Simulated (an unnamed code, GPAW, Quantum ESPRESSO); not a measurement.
# Angle-resolved view of the (001) face of LiPb (6-atom slab), part 5 of 8

Wanted: the bands by layer, the work function or ionisation potential, and valence spectra of the (001) face of LiPb (6-atom slab).

unnamed code, Quantum ESPRESSO 7.5 and GPAW 26.7.0; DFT, PBEsol, plane-wave PAW, default files, scalar-relativistic (the session's first sound run).

So far, work function, upper face (eV): step 2 (relaxation, PBEsol) 3.96; step 3 (bands by layer, PBEsol) 4.04; step 4 (with spin–orbit coupling, PBEsol spin-orbit) 4.06; step 6 (Quantum ESPRESSO: planar potential) 4.04.

**7. Projected DOS and spectra**

Level of this step: DFT, PBEsol, plane waves, ultrasoft GBRV pseudopotentials, scalar-relativistic (Quantum ESPRESSO).

projwfc.x splits the states by atom and shell, which the spectra need, since each shell has its own cross section.

projwfc.in

```
&projwfc
  prefix = 'pes'
  outdir = './tmp'
  filpdos = 'pes'
  ngauss = 0
  degauss = 0.01102
  DeltaE = 0.05
  Emin = -28.34
  Emax = 13.66
/
```

Launch:

```sh
> OMP_NUM_THREADS=1 mpirun -n 4 projwfc.x -in projwfc.in > projwfc.out
```

The program printed:

```text
[banner, memory and clock lines left out]
Program PROJWFC v.7.5 starts

          URL

     ./tmp/pes.save/

     IMPORTANT: XC functional enforced from input :
     Exchange-correlation= PBESOL
                           (   1   4  10   8   0   0   0)
     Any further DFT definition will be discarded
     Please, verify this is what you really want

     Check: negative core charge=   -0.000006

     negative rho (up, down):  5.084E-02 0.000E+00

     Adding external electric field

     Computed dipole along edir(3) :
        Dipole               -0.1955 Ry au,         -0.4969 Debye
        Dipole field         -0.0012 Ry au,

        Potential amp.        0.1053 Ry
        Total length         45.0897 bohr

     Gaussian broadening (read from input): ngauss,degauss=   0    0.011020

     Calling projwave ....
     one sub-group per band group will be used

     linear algebra parallelized on   4 procs

  Problem Sizes
  natomwfc =           42
  nx       =           21
  nbnd     =           36
  nkstot   =           52
  npwx     =         2278
  nkb      =           81

     Atomic states used for projection
     (read from pseudopotential files):

     state #   1: atom   1 (Pb ), wfc  1 (l=2 m= 1)
     state #   2: atom   1 (Pb ), wfc  1 (l=2 m= 2)
     state #   3: atom   1 (Pb ), wfc  1 (l=2 m= 3)
     state #   4: atom   1 (Pb ), wfc  1 (l=2 m= 4)
     state #   5: atom   1 (Pb ), wfc  1 (l=2 m= 5)
     state #   6: atom   1 (Pb ), wfc  2 (l=0 m= 1)
     state #   7: atom   1 (Pb ), wfc  3 (l=1 m= 1)
     state #   8: atom   1 (Pb ), wfc  3 (l=1 m= 2)
     state #   9: atom   1 (Pb ), wfc  3 (l=1 m= 3)
     state #  10: atom   2 (Li ), wfc  1 (l=0 m= 1)
     state #  11: atom   2 (Li ), wfc  2 (l=0 m= 1)
     state #  12: atom   2 (Li ), wfc  3 (l=1 m= 1)
     state #  13: atom   2 (Li ), wfc  3 (l=1 m= 2)
     state #  14: atom   2 (Li ), wfc  3 (l=1 m= 3)
     state #  15: atom   3 (Pb ), wfc  1 (l=2 m= 1)
     state #  16: atom   3 (Pb ), wfc  1 (l=2 m= 2)
     state #  17: atom   3 (Pb ), wfc  1 (l=2 m= 3)
     state #  18: atom   3 (Pb ), wfc  1 (l=2 m= 4)
     state #  19: atom   3 (Pb ), wfc  1 (l=2 m= 5)
     state #  20: atom   3 (Pb ), wfc  2 (l=0 m= 1)
     state #  21: atom   3 (Pb ), wfc  3 (l=1 m= 1)
[...]
state #  24: atom   4 (Li ), wfc  1 (l=0 m= 1)
     state #  25: atom   4 (Li ), wfc  2 (l=0 m= 1)
     state #  26: atom   4 (Li ), wfc  3 (l=1 m= 1)
     state #  27: atom   4 (Li ), wfc  3 (l=1 m= 2)
     state #  28: atom   4 (Li ), wfc  3 (l=1 m= 3)
[...]
state #  30: atom   5 (Pb ), wfc  1 (l=2 m= 2)
     state #  31: atom   5 (Pb ), wfc  1 (l=2 m= 3)
     state #  32: atom   5 (Pb ), wfc  1 (l=2 m= 4)
     state #  33: atom   5 (Pb ), wfc  1 (l=2 m= 5)
     state #  34: atom   5 (Pb ), wfc  2 (l=0 m= 1)
     state #  35: atom   5 (Pb ), wfc  3 (l=1 m= 1)
     state #  36: atom   5 (Pb ), wfc  3 (l=1 m= 2)
     state #  37: atom   5 (Pb ), wfc  3 (l=1 m= 3)
     state #  38: atom   6 (Li ), wfc  1 (l=0 m= 1)
     state #  39: atom   6 (Li ), wfc  2 (l=0 m= 1)
     state #  40: atom   6 (Li ), wfc  3 (l=1 m= 1)
     state #  41: atom   6 (Li ), wfc  3 (l=1 m= 2)
     state #  42: atom   6 (Li ), wfc  3 (l=1 m= 3)

 k =   0.0000000000  0.0000000000  0.0000000000
==== e(   1) =   -45.11600 eV ====
     psi = 0.987*[#  38]+0.007*[#  35]+0.003*[#  26]+0.001*[#  25]+0.001*[#  39]

    |psi|^2 = 1.000
==== e(   2) =   -44.31300 eV ====
     psi = 0.979*[#  24]+0.006*[#  21]+0.006*[#  35]+0.003*[#  12]+0.002*[#  40]
          +0.001*[#  11]+0.001*[#  39]
    |psi|^2 = 1.000
==== e(   3) =   -44.08127 eV ====
     psi = 0.981*[#  10]+0.007*[#  21]+0.005*[#   7]+0.004*[#  26]+0.001*[#  25]

    |psi|^2 = 1.000
==== e(   4) =   -15.11654 eV ====
     psi = 0.469*[#  15]+0.436*[#   1]+0.094*[#  29]
    |psi|^2 = 1.000
==== e(   5) =   -15.11320 eV ====
     psi = 0.964*[#  32]+0.035*[#  18]
    |psi|^2 = 1.000
==== e(   6) =   -15.09250 eV ====
     psi = 0.915*[#  18]+0.049*[#   4]+0.036*[#  32]
    |psi|^2 = 1.000
==== e(   7) =   -15.06125 eV ====
     psi = 0.950*[#   4]+0.050*[#  18]
    |psi|^2 = 1.000
==== e(   8) =   -14.99284 eV ====
     psi = 0.733*[#  29]+0.252*[#   1]+0.010*[#  15]+0.001*[#  40]+0.001*[#  21]

    |psi|^2 = 1.000
==== e(   9) =   -14.93725 eV ====
     psi = 0.466*[#  17]+0.398*[#   3]+0.131*[#  31]+0.002*[#  14]+0.001*[#  28]

    |psi|^2 = 1.000
==== e(  10) =   -14.93725 eV ====
     psi = 0.466*[#  16]+0.398*[#   2]+0.131*[#  30]+0.002*[#  13]+0.001*[#  27]

    |psi|^2 = 1.000
==== e(  11) =   -14.89778 eV ====
     psi = 0.755*[#  31]+0.238*[#   3]+0.004*[#  30]+0.001*[#   2]
    |psi|^2 = 1.000
==== e(  12) =   -14.89778 eV ====
     psi = 0.755*[#  30]+0.238*[#   2]+0.004*[#  31]+0.001*[#   3]
    |psi|^2 = 1.000
==== e(  13) =   -14.88578 eV ====
     psi = 0.512*[#  15]+0.307*[#   1]+0.168*[#  29]+0.006*[#  12]+0.004*[#  26]

    |psi|^2 = 1.000
==== e(  14) =   -14.87541 eV ====
     psi = 0.990*[#  33]+0.010*[#  19]
    |psi|^2 = 1.000
==== e(  15) =   -14.85644 eV ====
     psi = 0.980*[#  19]+0.010*[#   5]+0.010*[#  33]
    |psi|^2 = 1.000
==== e(  16) =   -14.85145 eV ====
     psi = 0.530*[#  17]+0.361*[#   3]+0.108*[#  31]
    |psi|^2 = 1.000
[...]
psi = 0.530*[#  16]+0.361*[#   2]+0.108*[#  30]
[...]
psi = 0.990*[#   5]+0.010*[#  19]
[...]
psi = 0.289*[#  20]+0.210*[#  11]+0.170*[#  25]+0.119*[#   6]+0.108*[#  34]
          +0.032*[#  39]+0.028*[#  40]+0.014*[#  26]+0.009*[#   7]+0.008*[#  12]
          +0.007*[#  35]+0.003*[#  10]+0.003*[#  24]
[...]
psi = 0.328*[#  34]+0.165*[#   6]+0.146*[#  26]+0.084*[#  39]+0.072*[#  11]
          +0.068*[#  40]+0.042*[#  25]+0.035*[#  12]+0.035*[#  21]+0.017*[#  20]
          +0.002*[#  10]+0.002*[#  29]+0.002*[#  24]+0.002*[#  38]
[...]
psi = 0.320*[#   6]+0.280*[#  12]+0.173*[#  20]+0.102*[#  26]+0.058*[#  34]
          +0.016*[#  39]+0.010*[#  40]+0.007*[#  11]+0.007*[#  21]+0.006*[#   7]
          +0.006*[#  35]+0.005*[#  25]+0.004*[#  15]+0.003*[#   1]+0.001*[#  29]

[...]
psi = 0.320*[#  35]+0.299*[#  21]+0.132*[#   7]+0.099*[#  39]+0.075*[#  25]
          +0.023*[#  11]+0.023*[#   6]+0.010*[#  12]+0.005*[#  24]+0.004*[#  10]
          +0.003*[#  34]+0.003*[#  38]+0.001*[#  20]
[...]
psi = 0.331*[#   7]+0.216*[#  35]+0.209*[#  39]+0.087*[#  21]+0.045*[#  40]
          +0.038*[#  26]+0.021*[#  20]+0.015*[#  11]+0.015*[#   6]+0.008*[#  34]
          +0.003*[#  10]+0.002*[#  38]+0.001*[#  15]
[...]
+0.004*[#  28]+0.004*[#  11]+0.002*[#  40]
[...]
+0.005*[#  11]+0.005*[#  42]+0.004*[#  25]+0.003*[#   9]
[...]
k =   0.0000000000  0.4000000000  0.0000000000
[...]
psi = 0.989*[#  38]+0.006*[#  37]+0.002*[#  42]+0.001*[#  26]
[...]
psi = 0.974*[#  33]+0.024*[#  19]+0.001*[#  27]
[...]
psi = 0.502*[#  17]+0.389*[#   3]+0.105*[#  31]
[...]
psi = 0.982*[#   5]+0.015*[#  19]+0.001*[#   2]+0.001*[#  30]
[...]
k =   0.0000000000 -0.5000000000  0.0000000000
[...]
psi = 0.991*[#  38]+0.007*[#  37]+0.001*[#  26]+0.001*[#  39]
[...]
psi = 0.956*[#  19]+0.026*[#  33]+0.015*[#   5]+0.002*[#  13]
[...]
psi = 0.499*[#  17]+0.393*[#   3]+0.104*[#  31]+0.001*[#  26]
[...]
psi = 0.984*[#   5]+0.015*[#  19]
[...]
psi = 0.766*[#  30]+0.234*[#   2]
[...]
k =   0.1000000000  0.0000000000  0.0000000000
[...]
psi = 0.985*[#  38]+0.006*[#  35]+0.003*[#  41]+0.003*[#  26]
[...]
psi = 0.932*[#  32]+0.031*[#   1]+0.025*[#  15]+0.011*[#  18]
[...]
psi = 0.946*[#   4]+0.041*[#  18]+0.007*[#  15]+0.004*[#  29]
[...]
psi = 0.755*[#  30]+0.242*[#   2]
[...]
psi = 0.759*[#  31]+0.238*[#   3]
[...]
k =   0.1000000000  0.1000000000  0.0000000000
[...]
k =   0.1000000000  0.2000000000  0.0000000000
[...]
psi = 0.527*[#  16]+0.359*[#   2]+0.108*[#  30]+0.002*[#   5]
[...]
k =   0.1000000000  0.3000000000  0.0000000000
[...]
psi = 0.960*[#  19]+0.019*[#  33]+0.013*[#   5]+0.004*[#  30]
[...]
k =   0.1000000000  0.4000000000  0.0000000000
[...]
k =   0.1000000000 -0.5000000000  0.0000000000
[...]
psi = 0.476*[#  32]+0.347*[#  29]+0.115*[#   1]+0.056*[#   4]
[...]
psi = 0.957*[#  19]+0.025*[#  33]+0.014*[#   5]+0.001*[#  13]
[...]
psi = 0.465*[#  16]+0.405*[#   2]+0.127*[#  30]
[...]
psi = 0.499*[#  17]+0.393*[#   3]+0.105*[#  31]
[...]
psi = 0.530*[#  16]+0.359*[#   2]+0.108*[#  30]+0.002*[#   4]
[...]
+0.053*[#  14]+0.049*[# 
[... cut ...]
[...]
k =   0.4000000000  0.4000000000  0.0000000000
[...]
psi = 0.991*[#  38]+0.005*[#  39]+0.001*[#  41]+0.001*[#  42]
[...]
psi = 0.990*[#  24]+0.005*[#  25]
[...]
psi = 0.990*[#  10]+0.005*[#  11]
[...]
psi = 0.727*[#  29]+0.255*[#   1]+0.014*[#  15]+0.002*[#  21]
[...]
psi = 0.993*[#  32]+0.006*[#  18]
[...]
psi = 0.966*[#  18]+0.026*[#   4]+0.006*[#  32]
[...]
psi = 0.972*[#   4]+0.026*[#  18]
[...]
psi = 0.523*[#  15]+0.297*[#   1]+0.179*[#  29]
[...]
+0.002*[#  24]+0.001*[#  10]+0.001*[#  26]
[...]
+0.004*[#   9]+0.001*[#  12]+0.001*[#  15]+0.001*[#  25]
[...]
+0.005*[#  36]+0.005*[#  37]+0.002*[#  30]+0.002*[#  31]
[...]
+0.003*[#   6]+0.003*[#  22]+0.003*[#  23]+0.001*[#   5]
[...]
+0.003*[#  34]+0.002*[#  26]+0.002*[#  36]+0.002*[#  41]
[...]
k =   0.4000000000 -0.5000000000  0.0000000000
[...]
psi = 0.993*[#  38]+0.005*[#  39]+0.001*[#  41]
[...]
psi = 0.991*[#  24]+0.005*[#  25]
[...]
psi = 0.992*[#  10]+0.005*[#  11]
[...]
+0.003*[#  12]+0.001*[#  25]
[...]
+0.002*[#  41]+0.001*[#  13]
[...]
psi = 0.498*[#  17]+0.393*[#   3]+0.108*[#  31]
[...]
psi = 0.500*[#  16]+0.390*[#   2]+0.108*[#  30]
[...]
psi = 0.972*[#  32]+0.014*[#  15]+0.012*[#   1]
[...]
+0.014*[#  32]
[...]
+0.003*[#  32]
[...]
+0.003*[#  36]+0.002*[#  15]+0.001*[#   1]
[...]
+0.002*[#  28]
[...]
+0.002*[#  39]+0.001*[#  24]
[...]
+0.048*[#  20]+0.022*[#  34]+0.018*[#  42]+0.011*[#   6]
[...]
+0.003*[#  25]+0.001*[#  17]
[...]
+0.002*[#  40]+0.001*[#  11]
[...]
+0.005*[#  20]+0.002*[#  34]
[...]
+0.002*[#  28]
[...]
+0.004*[#   6]+0.001*[#  15]
[...]
+0.003*[#  31]+0.002*[#   9]
[...]
+0.085*[#  41]+0.032*[#   9]+0.027*[#  25]+0.026*[#  23]+0.021*[#  40]
          +0.015*[#  37]+0.007*[#  12]+0.003*[#  19]+0.002*[#  33]+0.001*[#  17]
          +0.001*[#  31]
[...]
+0.047*[#   7]+0.033*[#   8]+0.017*[#  36]+0.009*[#  22]+0.006*[#  20]
          +0.003*[#  34]+0.003*[#  30]+0.001*[#  16]
[...]
+0.023*[#  41]+0.014*[#  26]+0.013*[#   9]+0.013*[#  37]+0.004*[#   5]
          +0.002*[#  10]+0.001*[#  25]+0.002*[#  27]+0.001*[#  40]
[...]
+0.050*[#  35]+0.047*[#  42]+0.029*[#   8]+0.015*[#  34]+0.005*[#   6]
          +0.005*[#  20]+0.002*[#  22]+0.002*[#  16]
[...]
+0.081*[#  37]+0.074*[#  41]+0.073*[#   9]+0.033*[#  25]+0.008*[#  12]
          +0.003*[#  23]+0.002*[#  17]+0.002*[#  26]
[...]
k =   0.4000000000 -0.4000000000  0.0000000000
[...]
psi = 0.991*[#  38]+0.005*[#  39]+0.001*[#  41]+0.001*[#  42]
[...]
psi = 0.990*[#  24]+0.005*[#  25]
[...]
psi = 0.990*[#  10]+0.005*[#  11]
[...]
+0.002*[#  39]
[...]
+0.070*[#  30]+0.006*[#   1]+0.005*[#  15]+0.003*[#  13]+0.003*[#  14]
          +0.001*[#  19]+0.001*[#  27]+0.001*[#  28]
[...]
psi = 0.256*[#  16]+0.235*[#  17]+0.182*[#   2]+0.167*[#   3]+0.078*[#  30]
          +0.072*[#  31]+0.003*[#  14]+0.003*[#  13]+0.002*[#  28]+0.002*[#  27]

    |psi|^2 = 1.000
==== e(   7) =   -15.01581 eV ====
     psi = 0.891*[#  19]+0.031*[#  15]+0.029*[#   1]+0.020*[#  33]+0.009*[#   5]
          +0.006*[#  29]+0.004*[#  26]+0.002*[#  11]+0.002*[#  12]
    |psi|^2 = 1.000
==== e(   8) =   -15.01193 eV ====
     psi = 0.421*[#  15]+0.410*[#   1]+0.084*[#  29]+0.069*[#  19]+0.002*[#  16]
          +0.002*[#  17]+0.002*[#  30]+0.002*[#  31]+0.001*[#  20]
    |psi|^2 = 1.000
==== e(   9) =   -14.96853 eV ====
     psi = 0.349*[#  31]+0.349*[#  30]+0.121*[#   3]+0.121*[#   2]+0.051*[#   5]

    |psi|^2 = 1.000
==== e(  10) =   -14.96805 eV ====
     psi = 0.368*[#  30]+0.367*[#  31]+0.128*[#   2]+0.128*[#   3]+0.001*[#  16]
          +0.001*[#  17]+0.001*[#  27]+0.001*[#  28]
    |psi|^2 = 1.000
==== e(  11) =   -14.96612 eV ====
     psi = 0.934*[#   5]+0.018*[#  30]+0.018*[#  31]+0.008*[#  19]+0.007*[#   2]
          +0.007*[#   3]+0.004*[#  12]+0.001*[#  11]
    |psi|^2 = 1.000
==== e(  12) =   -14.91193 eV ====
     psi = 0.251*[#  17]+0.249*[#  16]+0.195*[#   3]+0.194*[#   2]+0.054*[#  31]
          +0.054*[#  30]
    |psi|^2 = 1.000
==== e(  13) =   -14.91125 eV ====
     psi = 0.251*[#  16]+0.249*[#  17]+0.196*[#   2]+0.195*[#   3]+0.054*[#  30]
          +0.054*[#  31]
    |psi|^2 = 1.000
==== e(  14) =   -14.87006 eV ====
     psi
```

This step gave:

| Property | Result |
| --- | --- |
| share of occupied states in no projected shell | 0.0012 of the occupied states in the window |
| DOS at the Fermi level | 2.627 states/eV/cell |

The DOS has structure finer than the step of the table below, so its rows give means over 1 eV, whole bins alone (the curve runs from -18.7 to 4.08 eV). Peaks (eV: height): total -16.6: 85.7; Pb 6p -2.0: 2.53, -1.4: 2.32, -0.3: 2.27, 3.1: 2.13; Pb 6s -8.0: 1.75, -7.5: 1.59, 1.2: 0.341; Li 2p -8.8: 0.869, -2.0: 0.800, 2.6: 1.65, 3.5: 1.50; Li 2s 2.1: 0.461, 2.6: 0.640, 3.4: 0.794, 4.0: 0.687.

The DOS by E, zero at the Fermi level; means over each step; values in states/eV/cell:

| E (eV) | total | Pb 6p | Pb 6s | Li 2p | Li 2s | Pb 5d |
| --- | --- | --- | --- | --- | --- | --- |
| -18 | 0 | 0 | 0 | 0 | 0 | 0 |
| -17 | 21.7 | 0.0162 | 0.00450 | 0.0450 | 0.0156 | 21.6 |
| -16 | 8.28 | 0.00659 | 0.00142 | 0.0131 | 0.00256 | 8.26 |
| -15 | 0 | 0 | 0 | 0 | 0 | 0 |
| -14 | 0 | 0 | 0 | 0 | 0 | 0 |
| -13 | 0 | 0 | 0 | 0 | 0 | 0 |
| -12 | 0 | 0 | 0 | 0 | 0 | 0 |
| -11 | 0.00472 | 1.1e-4 | 0.00241 | 3.7e-4 | 0.00183 | 0 |
| -10 | 0.718 | 0.0368 | 0.359 | 0.162 | 0.159 | 8.3e-4 |
| -9 | 1.91 | 0.108 | 1.05 | 0.626 | 0.117 | 0.00763 |
| -8 | 2.01 | 0.132 | 1.38 | 0.468 | 0.0249 | 0.00695 |
| -7 | 1.13 | 0.0838 | 0.951 | 0.0916 | 0.00203 | 0.00231 |
| -6 | 0.230 | 0.0145 | 0.211 | 0.00364 | 3.8e-5 | 0 |
| -5 | 1.7e-4 | 3.6e-6 | 1.6e-4 | 0 | 0 | 0 |
| -4 | 0.143 | 0.106 | 1.6e-4 | 0.0114 | 0.0247 | 1.5e-4 |
| -3 | 1.77 | 1.23 | 0.0406 | 0.286 | 0.203 | 0.00374 |
| -2 | 2.89 | 1.96 | 0.131 | 0.624 | 0.157 | 0.00749 |
| -1 | 2.69 | 1.78 | 0.217 | 0.512 | 0.154 | 0.00807 |
| 0 | 2.70 | 1.69 | 0.275 | 0.554 | 0.143 | 0.00713 |
| 1 | 2.32 | 1.39 | 0.211 | 0.555 | 0.125 | 0.00576 |
| 2 | 2.91 | 1.44 | 0.166 | 0.863 | 0.305 | 0.00623 |
| 3 | 3.97 | 1.47 | 0.137 | 1.28 | 0.490 | 0.0118 |

(Part 5 of 8 ends here.)

[Logs are printed without paths, hosts, clocks, repeated set-up lines and the standing remarks that a program may print on its own settings, such as how far it seeks lower states.]

[Hosts, paths, dates, database ids (printed as entryN), source tags and the programs' standing remarks are cut or masked in the printed files.]

[Maps of the electrostatic potential energy from the unnamed code leave out the sawtooth potential of an applied field or a dipole correction, so their vacuum need not be flat; work functions include it.]
